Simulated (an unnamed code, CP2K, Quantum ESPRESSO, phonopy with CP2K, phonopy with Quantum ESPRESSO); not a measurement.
# Ho (P6_3/mmc): zone-centre modes from displaced atoms

Is this structure of Ho (P6_3/mmc) stable at the zone centre, and do the programs agree?

Program: the unnamed code. Level of theory: DFT PBE, scalar-relativistic, plane waves, norm-conserving pseudopotentials, 4f in core (first level). Results are calculated unless marked as measured.

## 1. The structure

It takes space group P6_3/mmc (No. 194, hexagonal). The conventional cell has a = 3.577 Å, b = 3.577 Å, c = 5.616 Å, α = 90.00°, β = 90.00°, γ = 120.00°. Nearest to Ho lie 12 Ho at 3.49 to 3.58 Å.

## 2. A probe with smearing

A cheap run with smearing and empty bands tells whether the crystal has a gap, which sets the smearing width and the k meshes later on.

Contents of input.yaml:

```yaml
crystal:
  lattice:
    - [3.5773, 0.0, 0.0]
    - [-1.78865, 3.09803268, 0.0]
    - [0.0, 0.0, 5.6158]
  atoms:
    - { symbol: Ho, position: [0.33333333, 0.66666667, 0.25] }
    - { symbol: Ho, position: [0.66666667, 0.33333333, 0.75] }
kpoints:
  mp_grid: { grid: [6, 6, 4] }
hamiltonian:
  xc: pbe
  pseudopotentials:
    kind: nc
    paw: { Ho: "pseudopotentials/pbe/nc/lanthanide_3plus/Ho.nc.paw" }
scf:
  occupations: { method: gaussian, width: 0.1 }
output:
  forces: true
  stress: true
  eigenvalues: true
```

The run is started by

```console
dft run input.yaml --threads 2 --pin off --max-ram 5120MiB --backend cpu --events-out ev --progress --plain --runs-dir out
```

Numbers of over 12 decimals in the logs are rounded to 6 here.

Log:

```text
Engine: dft, aarch64-unknown-linux-gnu
Pseudopotentials: kind: nc
Pseudopotential: Ho, nc, valence charge 11, recommended cutoff 680.284656 eV (normal), <dir>
Functional definition: PBE
  parameter kappa = 0.804
  parameter beta = 0.066725
  exchange = pbe_x(kappa = kappa, mu = beta*pi^2/3)
  correlation = pbe_c(beta = beta)
Crystal: 2 atoms, lattice volume = 62.238 Å³
Basis set: ecut = 680.284656 eV, 2489 PW (Γ), exchange–correlation on 64×64×96 points (8 copies of the dense FFT grid, shifted against one another)
Bands: 15, of which v1, the nominal top of the filled ones, is band 11 counted from 1 (10 counted from 0)
Symmetry: 24 space group operations
Space group: P63/mmc (ITA 194), of the structure as read, at distance tolerance 4.0e-5 Å
k-points: 21 of 144
Non-local potential: Ho, projectors of the file, l = 0: 2, l = 1: 2, l = 2: 2, l = 3: 1
Initial density: superposition of atomic densities (chi_scale 0.1, normalization cell)
[...]
E_xc         = -602.504113
  E_vxc        = -406.890650  (∫ρ·V_xc dr)
  E_ewald      = -1599.510439
  E_smearing   = -0.021347  (= −TS)
  E_closure    = -0.000000  (closes the sum)
  Σ components = -2402.780701   (vs F -2402.780701, Δ=0.00e0)
--- Forces (eV/Å), atoms counted from 1 ---
  atom   1  Ho     0.00000000    -0.00000000     0.00000000
  atom   2  Ho     0.00000000     0.00000000     0.00000000
  max |Σ_I F_I| component: 4.63e-18 eV/Å
--- Stress (GPa, compression-positive) ---
        0.416662      -0.000000       0.000000
        0.000000       0.416662       0.000000
        0.000000       0.000000      -0.555852
  P = ⅓ Tr σ = 0.0925 GPa (0.925 kbar)
--- Band table (eV; the first three rows and the last of 21) ---
  k-point 0: bands = [... 7 lower, -13.4346, 4.9150, 7.9938, 11.3122, 12.0967, 12.0967, 12.4509, 12.7999]
  k-point 1: bands = [... 7 lower, -13.4937, 5.3637, 7.6460, 10.9960, 11.9331, 11.9331, 12.0269, 12.4584]
  k-point 2: bands = [... 7 lower, -13.5301, 6.5097, 6.5097, 11.2318, 11.2318, 12.0088, 12.0088, 12.0088]
  k-point 20: bands = [... 7 lower, -13.5541, 9.6380, 9.6380, 9.8022, 9.8022, 10.7192, 10.7192, 13.2454]
[key lines of the parts left out:]
SCF converged after 6 iterations
Free energy (F): -2402.780701 eV
Fermi energy:    10.267510 eV
```

Elapsed: 0.79 s, on 2 threads of Arm Neoverse V2, shared host; peak memory 0.28 GiB.

Numbers from this step:

| Quantity | Value |
| --- | --- |
| pressure | 0.09249 GPa |
| volume per atom | 31.12 Å³ |
| gap on the k-mesh | 0 eV |

No gap opens on this mesh, so smearing is kept; the start stands at 0.092 GPa.

## 3. Relaxation

Harmonic phonons need atoms free of forces, and the cell at zero pressure is wanted, so the reference level first brings cell and atoms to rest.

Changes to input.yaml since step 2:

```diff
@@ -9,3 +9,3 @@
 kpoints:
-  mp_grid: { grid: [6, 6, 4] }
+  mp_grid: { grid: [12, 12, 6] }
 hamiltonian:
@@ -21 +21,10 @@
   eigenvalues: true
+  write_density: true
+  write_potential: true
+  elf: true
+  volumetric_format: npy
+relax:
+  adjacent_minimum: "off"
+  f_tol: 0.005
+  max_steps: 80
+  cell: { stress_tol: 0.05 }
```

Log:

```text
[...]
Crystal: 2 atoms, lattice volume = 62.238 Å³
Basis set: ecut = 680.284656 eV, 2489 PW (Γ), exchange–correlation on 64×64×96 points (8 copies of the dense FFT grid, shifted against one another)
Bands: 15, of which v1, the nominal top of the filled ones, is band 11 counted from 1 (10 counted from 0)
Symmetry: 24 space group operations
[...]
k-points: 76 of 864
[...]
SCF iter   1: F=—  HF=-2402.801639 eV  |F-HF|=—  |Δ(HF+E_count)|=         —  Δρ=1.27e-2  dr2=1.48e-1  ethr=3.10e-3  ⟨swp⟩=5.0  Hψ=5105  notcnv=0
[...]
SCF iter   6: F=-2402.769701 eV  HF=-2402.769701 eV  |F-HF|=2.59e-8  |Δ(HF+E_count)|=   1.88e-7  Δρ=8.66e-6  dr2=3.59e-8  ethr=4.55e-10  ⟨swp⟩=12.5  Hψ=10159  notcnv=0
SCF 1 converged in 6 iterations: F = -2402.769701 eV  dr2 = 3.59e-8
relax step   1: F+E_penalty+E_count = -2402.76970068 eV  Δ(F+E_penalty+E_count) = +0.000e0 eV  max|allowed force component| = 3.701e-17 eV/Å  Δτ_max = 0.0000 Å  P = -0.076 GPa  Ω = 62.238 Å³  (6 SCF iters, dr2 threshold 1.00e-7 eV, accepted)
[...]
relax step   2: F+E_penalty+E_count = -2402.77113845 eV  Δ(F+E_penalty+E_count) = -1.438e-3 eV  max|allowed force component| = 3.238e-17 eV/Å  Δτ_max = 0.0000 Å  P = +0.019 GPa  Ω = 62.114 Å³  energy of the carried Pulay correction = +8.972e-6 eV  (3 SCF iters, dr2 threshold 2.00e-7 eV, accepted)
[...]
relax step   4: F+E_penalty+E_count = -2402.77125602 eV  Δ(F+E_penalty+E_count) = -6.721e-6 eV  max|allowed force component| = 3.585e-17 eV/Å  Δτ_max = 0.0000 Å  P = -0.026 GPa  Ω = 62.182 Å³  stress off target by 2.93e-2 GPa  SCF on the basis re-selected at this cell (its energy is not comparable with the rows above)  (5 SCF iters)
basis re-selected at this cell: Δ(F+E_penalty+E_count) = -6.721e-6 eV, ΔP = +0.000 GPa vs the last step (what re-selecting the basis moved, of the pressure what is left beyond the Pulay correction that the steps carried, after the strain that the cell walked since its last selection, with what the two solves' SCF thresholds leave and, on support functions, any second-order correction that the steps lacked; it is no m [...]
SCF converged after 5 iterations
Free energy (F): -2402.771256 eV
[...]
Internal energy: -2402.755320 eV  (E = F + TS)
E sigma→0 (E₀):  -2402.763288 eV
Entropy (-TS):   -0.015936 eV (-7.968 meV/atom)
Fermi energy:    10.223287 eV
[...]
--- Stress (GPa, compression-positive) ---
       -0.029335       0.000000       0.000000
        0.000000      -0.029335       0.000000
        0.000000       0.000000      -0.020783
  P = ⅓ Tr σ = -0.0265 GPa (-0.265 kbar)
--- Band table (eV; the first three rows and the last of 76) ---
  k-point 0: bands = [... 7 lower, -13.4107, 4.9253, 8.0326, 11.4253, 12.0821, 12.0821, 12.5752, 12.8181]
  k-point 1: bands = [... 7 lower, -13.4612, 5.1335, 7.8989, 11.2088, 11.9632, 11.9632, 12.3676, 12.6292]
  k-point 2: bands = [... 7 lower, -13.4937, 5.7190, 7.3904, 11.0315, 11.8531, 11.8690, 11.8690, 12.2620]
  k-point 75: bands = [... 7 lower, -13.5303, 9.6406, 9.6406, 9.8019, 9.8019, 10.7318, 10.7318, 13.2930]
--- Relaxed structure (3 steps of the walk, 3 accepted, 1 SCFs on fresh bases) ---
  F+E_penalty+E_count = -2402.77125602 eV   max|allowed force component| = 3.585e-17 eV/Å   (the final SCF, on the basis selected at the relaxed cell)
  cell:  # Å, volume = 62.1818 Å³
    - [3.593338, 0.0, 0.0]
    - [-1.796669, 3.111922, 0.0]
    - [0.0, 0.0, 5.560786]
  atoms:
    - { symbol: Ho, position: [0.333333, 0.666667, 0.250000] }
    - { symbol: Ho, position: [0.666667, 0.333333, 0.750000] }
```

It took 13 s on 2 threads; peak memory 0.38 GiB; 26 s of CPU time.

Relaxation path:

```csv
step,energy less that of the first step (eV),largest force component (eV/Å),pressure (GPa),volume (Å³)
1,0.0000,0.0000,-0.08,62.24
2,-0.0014,0.0000,0.02,62.11
3,-0.0015,0.0000,-0.03,62.18
4*,-0.0016,0.0000,-0.03,62.18
```

Relaxation steps marked * repeat the geometry before them on a plane-wave basis chosen anew for their cell, so energy and pressure can jump there.

Forces are held to the 24 operations that the run works with; a distortion that breaks them can't arise in this run.

```csv
"conventional cell, symmetrised",before,after,change
a (Å),3.577,3.593,+0.4 %
b (Å),3.577,3.593,+0.4 %
c (Å),5.616,5.561,-1.0 %
volume (Å³/atom),31.12,31.09,-0.1 %
```

The relaxed structure:

```xyz
2
Lattice="3.5933 0.0000 0.0000 -1.7967 3.1119 0.0000 0.0000 0.0000 5.5608" Properties=species:S:1:pos:R:3 pbc="T T T"
Ho    0.0000    2.0746    1.3902
Ho    1.7967    1.0373    4.1706
```

Numbers from this step:

| Item | Value |
| --- | --- |
| pressure | -0.02648 GPa |
| volume per atom | 31.09 Å³ |

## 4. Tight relaxation

Linear response wants forces and stress near zero, so the relaxation is tightened. Mesh or smearing change with it, which can move the cell a little.

input.yaml, the sections that differ from step 3:

```yaml
crystal:
  lattice:
    - [3.5933380452, 0.0, 0.0]
    - [-1.7966690226, 3.1119220315, 0.0]
    - [0.0, 0.0, 5.560786137]
  atoms:
    - { symbol: Ho, position: [0.3333333333, 0.6666666667, 0.25] }
    - { symbol: Ho, position: [0.6666666667, 0.3333333333, 0.75] }
scf:
  occupations: { method: methfessel_paxton, width: 0.15 }
output:
  forces: true
  stress: true
  eigenvalues: true
relax:
  adjacent_minimum: "off"
  f_tol: 0.001
  max_steps: 60
  cell: { stress_tol: 0.01 }
# kpoints, hamiltonian: as in step 3
```

Log:

```text
[...]
Crystal: 2 atoms, lattice volume = 62.182 Å³
Basis set: ecut = 680.284656 eV, 2489 PW (Γ), exchange–correlation on 64×64×96 points (8 copies of the dense FFT grid, shifted against one another)
Bands: 15, of which v1, the nominal top of the filled ones, is band 11 counted from 1 (10 counted from 0)
Symmetry: 24 space group operations
[...]
k-points: 76 of 864
[...]
SCF iter   1: F=—  HF=-2402.794536 eV  |F-HF|=—  |Δ(HF+E_count)|=         —  Δρ=1.28e-2  dr2=1.49e-1  ethr=3.10e-3  ⟨swp⟩=4.8  Hψ=5071  notcnv=0
[...]
SCF iter   6: F=-2402.762515 eV  HF=-2402.762515 eV  |F-HF|=4.69e-9  |Δ(HF+E_count)|=   2.13e-7  S|Δr|=    0.00e0  Δρ=4.64e-6  dr2=1.04e-8  ethr=4.55e-10  ⟨swp⟩=8.1  Hψ=6509  notcnv=0
SCF 1 converged in 6 iterations: F = -2402.762515 eV  dr2 = 1.04e-8
relax step   1: F+E_penalty+E_count = -2402.76251487 eV  Δ(F+E_penalty+E_count) = +0.000e0 eV  max|allowed force component| = 4.048e-17 eV/Å  Δτ_max = 0.0000 Å  P = -0.042 GPa  Ω = 62.182 Å³  (6 SCF iters, dr2 threshold 1.00e-7 eV, accepted)
[...]
relax step   2: F+E_penalty+E_count = -2402.76254649 eV  Δ(F+E_penalty+E_count) = -3.161e-5 eV  max|allowed force component| = 9.498e-17 eV/Å  Δτ_max = 0.0000 Å  P = +0.005 GPa  Ω = 62.116 Å³  energy of the carried Pulay correction = +5.397e-6 eV  (3 SCF iters, dr2 threshold 2.83e-8 eV, accepted)
[...]
relax step   4: F+E_penalty+E_count = -2402.76254304 eV  Δ(F+E_penalty+E_count) = +4.170e-6 eV  max|allowed force component| = 9.216e-17 eV/Å  Δτ_max = 0.0000 Å  P = -0.000 GPa  Ω = 62.123 Å³  stress off target by 6.61e-4 GPa  SCF on the basis re-selected at this cell (its energy is not comparable with the rows above)  (7 SCF iters)
basis re-selected at this cell: Δ(F+E_penalty+E_count) = +4.170e-6 eV, ΔP = -0.000 GPa vs the last step (what re-selecting the basis moved, of the pressure what is left beyond the Pulay correction that the steps carried, after the strain that the cell walked since its last selection, with what the two solves' SCF thresholds leave and, on support functions, any second-order correction that the steps lacked; it is no m [...]
SCF converged after 7 iterations
Stability not checked: this state was not tested for a lower state beside it, because cold or Methfessel-Paxton smearing, or corrected tetrahedra, fill the levels in a way that the test cannot read (fill_not_monotonic; see scf.lower_state_search)
Free energy (F): -2402.762543 eV
[...]
Internal energy: -2402.764858 eV  (E = F + TS)
E sigma→0 (E₀):  -2402.763122 eV
Entropy (-TS):   0.002315 eV (1.157 meV/atom)
Fermi energy:    10.236770 eV
[...]
--- Stress (GPa, compression-positive) ---
       -0.000104       0.000000      -0.000000
       -0.000000      -0.000104      -0.000000
       -0.000000      -0.000000      -0.000661
  P = ⅓ Tr σ = -0.0003 GPa (-0.003 kbar)
--- Band table (eV; the first three rows and the last of 76) ---
  k-point 0: bands = [... 7 lower, -13.3953, 4.9350, 8.0446, 11.4519, 12.0903, 12.0903, 12.6001, 12.8306]
  k-point 1: bands = [... 7 lower, -13.4461, 5.1439, 7.9123, 11.2322, 11.9696, 11.9696, 12.3916, 12.6398]
  k-point 2: bands = [... 7 lower, -13.4814, 5.7313, 7.4058, 11.0503, 11.8741, 11.8741, 11.8743, 12.2696]
  k-point 75: bands = [... 7 lower, -13.5157, 9.6508, 9.6508, 9.8119, 9.8119, 10.7437, 10.7437, 13.3096]
--- Relaxed structure (3 steps of the walk, 3 accepted, 1 SCFs on fresh bases) ---
[...]
cell:  # Å, volume = 62.1226 Å³
    - [3.594101, 0, 0.0]
    - [-1.797051, 3.112583, 0]
    - [0, 0, 5.553134]
  atoms:
    - { symbol: Ho, position: [0.333333, 0.666667, 0.250000] }
    - { symbol: Ho, position: [0.666667, 0.333333, 0.750000] }
```

The job ended after 12 s (2 threads; peak memory 0.37 GiB; 24 s of CPU time).

Relaxation path:

```csv
step,energy less that of the first step (eV),largest force component (eV/Å),pressure (GPa),volume (Å³)
1,0.0000,0.0000,-0.04,62.18
2,0.0000,0.0000,0.00,62.12
3,0.0000,0.0000,0.00,62.12
4*,0.0000,0.0000,0.00,62.12
```

Relaxation steps marked * repeat the geometry before them on a plane-wave basis chosen anew for their cell, so energy and pressure can jump there.

The run keeps the 24 symmetry operations that it works with, so distortions that break them were not tested.

```csv
"conventional cell, symmetrised",before,after,change
a (Å),3.593,3.594,+0.0 %
b (Å),3.593,3.594,+0.0 %
c (Å),5.561,5.553,-0.1 %
volume (Å³/atom),31.09,31.06,-0.1 %
```

The relaxed structure:

```
Ho
1.0
     3.59410    0.00000    0.00000
    -1.79705    3.11258    0.00000
     0.00000    0.00000    5.55313
Ho
2
Direct
  0.33333 0.66667 0.25000
  0.66667 0.33333 0.75000
```

Worked out from the results:

```
pressure        : -2.90e-4 GPa
volume per atom : 31.06 Å³
```

The pressure is down to 2.9e-4 GPa, small enough for phonons.

## 5. Reference phonons by linear response

Linear response needs no supercell and no finite shift, so it serves as the reference.

input.yaml, the sections that differ from step 4:

```yaml
crystal:
  lattice:
    - [3.5941014324, 0.0, 0.0]
    - [-1.7970507162, 3.1125831443, 0.0]
    - [0.0, 0.0, 5.5531344203]
  atoms:
    - { symbol: Ho, position: [0.3333333333, 0.6666666667, 0.25] }
    - { symbol: Ho, position: [0.6666666667, 0.3333333333, 0.75] }
scf:
  occupations: { method: fermi_dirac, width: 0.1 }
output:
  eigenvalues: true
phonons:
  method: dfpt
# kpoints, hamiltonian: as in step 4
# relax: removed
```

Log:

```text
zone centre: on kpoints.mp_grid the ground state, and the responses unless they are solved on pairs of k-points, stand on 172 of the mesh's 864 k-points, reduced under 4 symmetry operations, with k and −k counted as one. Each operation leaves every solved displacement unchanged or reverses it
[...]
Crystal: 2 atoms, lattice volume = 62.123 Å³
Basis set: ecut = 680.284656 eV, 2489 PW (Γ), exchange–correlation on 64×64×96 points (8 copies of the dense FFT grid, shifted against one another)
Bands: 15, of which v1, the nominal top of the filled ones, is band 11 counted from 1 (10 counted from 0)
Symmetry: 24 space group operations
k-points: 172 of 864 (irreducible under 4 space group operations, time reversal used)
[...]
SCF iter   1: F=—  HF=-2402.848787 eV  |F-HF|=—  |Δ(HF+E_count)|=         —  Δρ=1.27e-2  dr2=1.46e-1  ethr=3.10e-3  ⟨swp⟩=4.9  Hψ=11571  notcnv=0
[...]
SCF iter   8: F=-2402.817627 eV  HF=-2402.817627 eV  |F-HF|=2.27e-12  |Δ(HF+E_count)|=  8.46e-11  Δρ=1.39e-7  dr2=7.66e-12  ethr=1.00e-12  ⟨swp⟩=6.7  Hψ=16946  notcnv=0
SCF 1 converged in 8 iterations: F = -2402.817627 eV  dr2 = 7.66e-12
DFPT response loops at Γ: preconditioner auto → Kerker (q_TF=auto, 2.295 Å⁻¹) (partly filled bands, converged f_vac=0.000); β = 1.00, the filter's whole step (`scf.mixing.beta` (0.50) is not read by the response loops under this deck's `scf.mixing.preconditioner`; to damp them name `kerker` or `kerker_dos`, under which they read `scf.mixing.beta`, and type it under 1.00, their step now; both keys bind the ground state too); Broyden in place of MSR1
SCF converged after 8 iterations
Free energy (F): -2402.817627 eV
[...]
Internal energy: -2402.709235 eV  (E = F + TS)
E sigma→0 (E₀):  -2402.763431 eV
Entropy (-TS):   -0.108392 eV (-54.196 meV/atom)
Fermi energy:    10.221053 eV
[...]
--- Band table (eV; the first three rows and the last of 172) ---
  k-point 0: bands = [... 7 lower, -13.3973, 4.9352, 8.0481, 11.4492, 12.0948, 12.0948, 12.6002, 12.8358]
  k-point 1: bands = [... 7 lower, -13.4481, 5.1442, 7.9156, 11.2297, 11.9733, 11.9733, 12.3916, 12.6444]
  k-point 2: bands = [... 7 lower, -13.4748, 5.7319, 7.4081, 11.0487, 11.8741, 11.8773, 11.8773, 12.2734]
  k-point 171: bands = [... 7 lower, -13.5242, 8.8237, 8.8237, 10.3540, 10.3540, 10.9306, 10.9306, 13.0063]
--- Phonons (Γ-DFPT): 2 representative perturbations + reference, on 172 of 864 k-points (Σ response iterations 6) ---
  k mesh reduced under 4 symmetry operations, with k and −k counted as one. Each operation leaves every solved displacement unchanged or reverses it
  ASR residual: 4.223e-4 → 0.000e0 eV/Å²; symmetrization residual: 6.661e-15 eV/Å²
  ASR residual per site (eV/Å²): 4.22e-4 4.22e-4
  Γ frequencies (cm⁻¹): 0.00 0.00 0.00 66.68 66.68 115.12
  non-analytic LO–TO correction: not included (Born effective charges unavailable; polar crystals: no LO–TO splitting at Γ)
```

It took 27 s on 2 threads; peak memory 1 GiB.

Numbers from this step:

| Quantity | Value |
| --- | --- |
| sum-rule residual before enforcement | 4.22e-4 eV/Å² |
| highest optical zone-centre mode (no LO-TO term) | 115.1 cm⁻¹ |
| lowest optical zone-centre mode | 66.68 cm⁻¹ |

No LO-TO term; unit eigenvectors of the mass-weighted matrix. Modes at Γ:

```csv
mode,frequency (cm⁻¹)
1,0.0
2,0.0
3,0.0
4,66.7
5,66.7
6,115.1
```

Displacements in mode 4 (66.7 cm⁻¹), the largest set to 1:
```
Ho1  0.00  1.00  0.00
Ho2  0.00 -1.00  0.00
```

Displacements in mode 6 (115.1 cm⁻¹), the largest set to 1:
```
Ho1  0.00  0.00  1.00
Ho2  0.00  0.00 -1.00
```

The lowest optical mode at Γ lies at 67 cm⁻¹.

[end of part 1 of 2]

[Host names and launcher messages were left out of these logs when they were recorded.]

[Logs are printed without paths, hosts, clocks, repeated set-up lines and the standing remarks that a program may print on its own settings, such as how far it seeks lower states.]

[Hosts, paths, dates, database ids (printed as entryN), source tags and the programs' standing remarks are cut or masked in the printed files.]

[This study's Quantum ESPRESSO runs used version 7.5.]
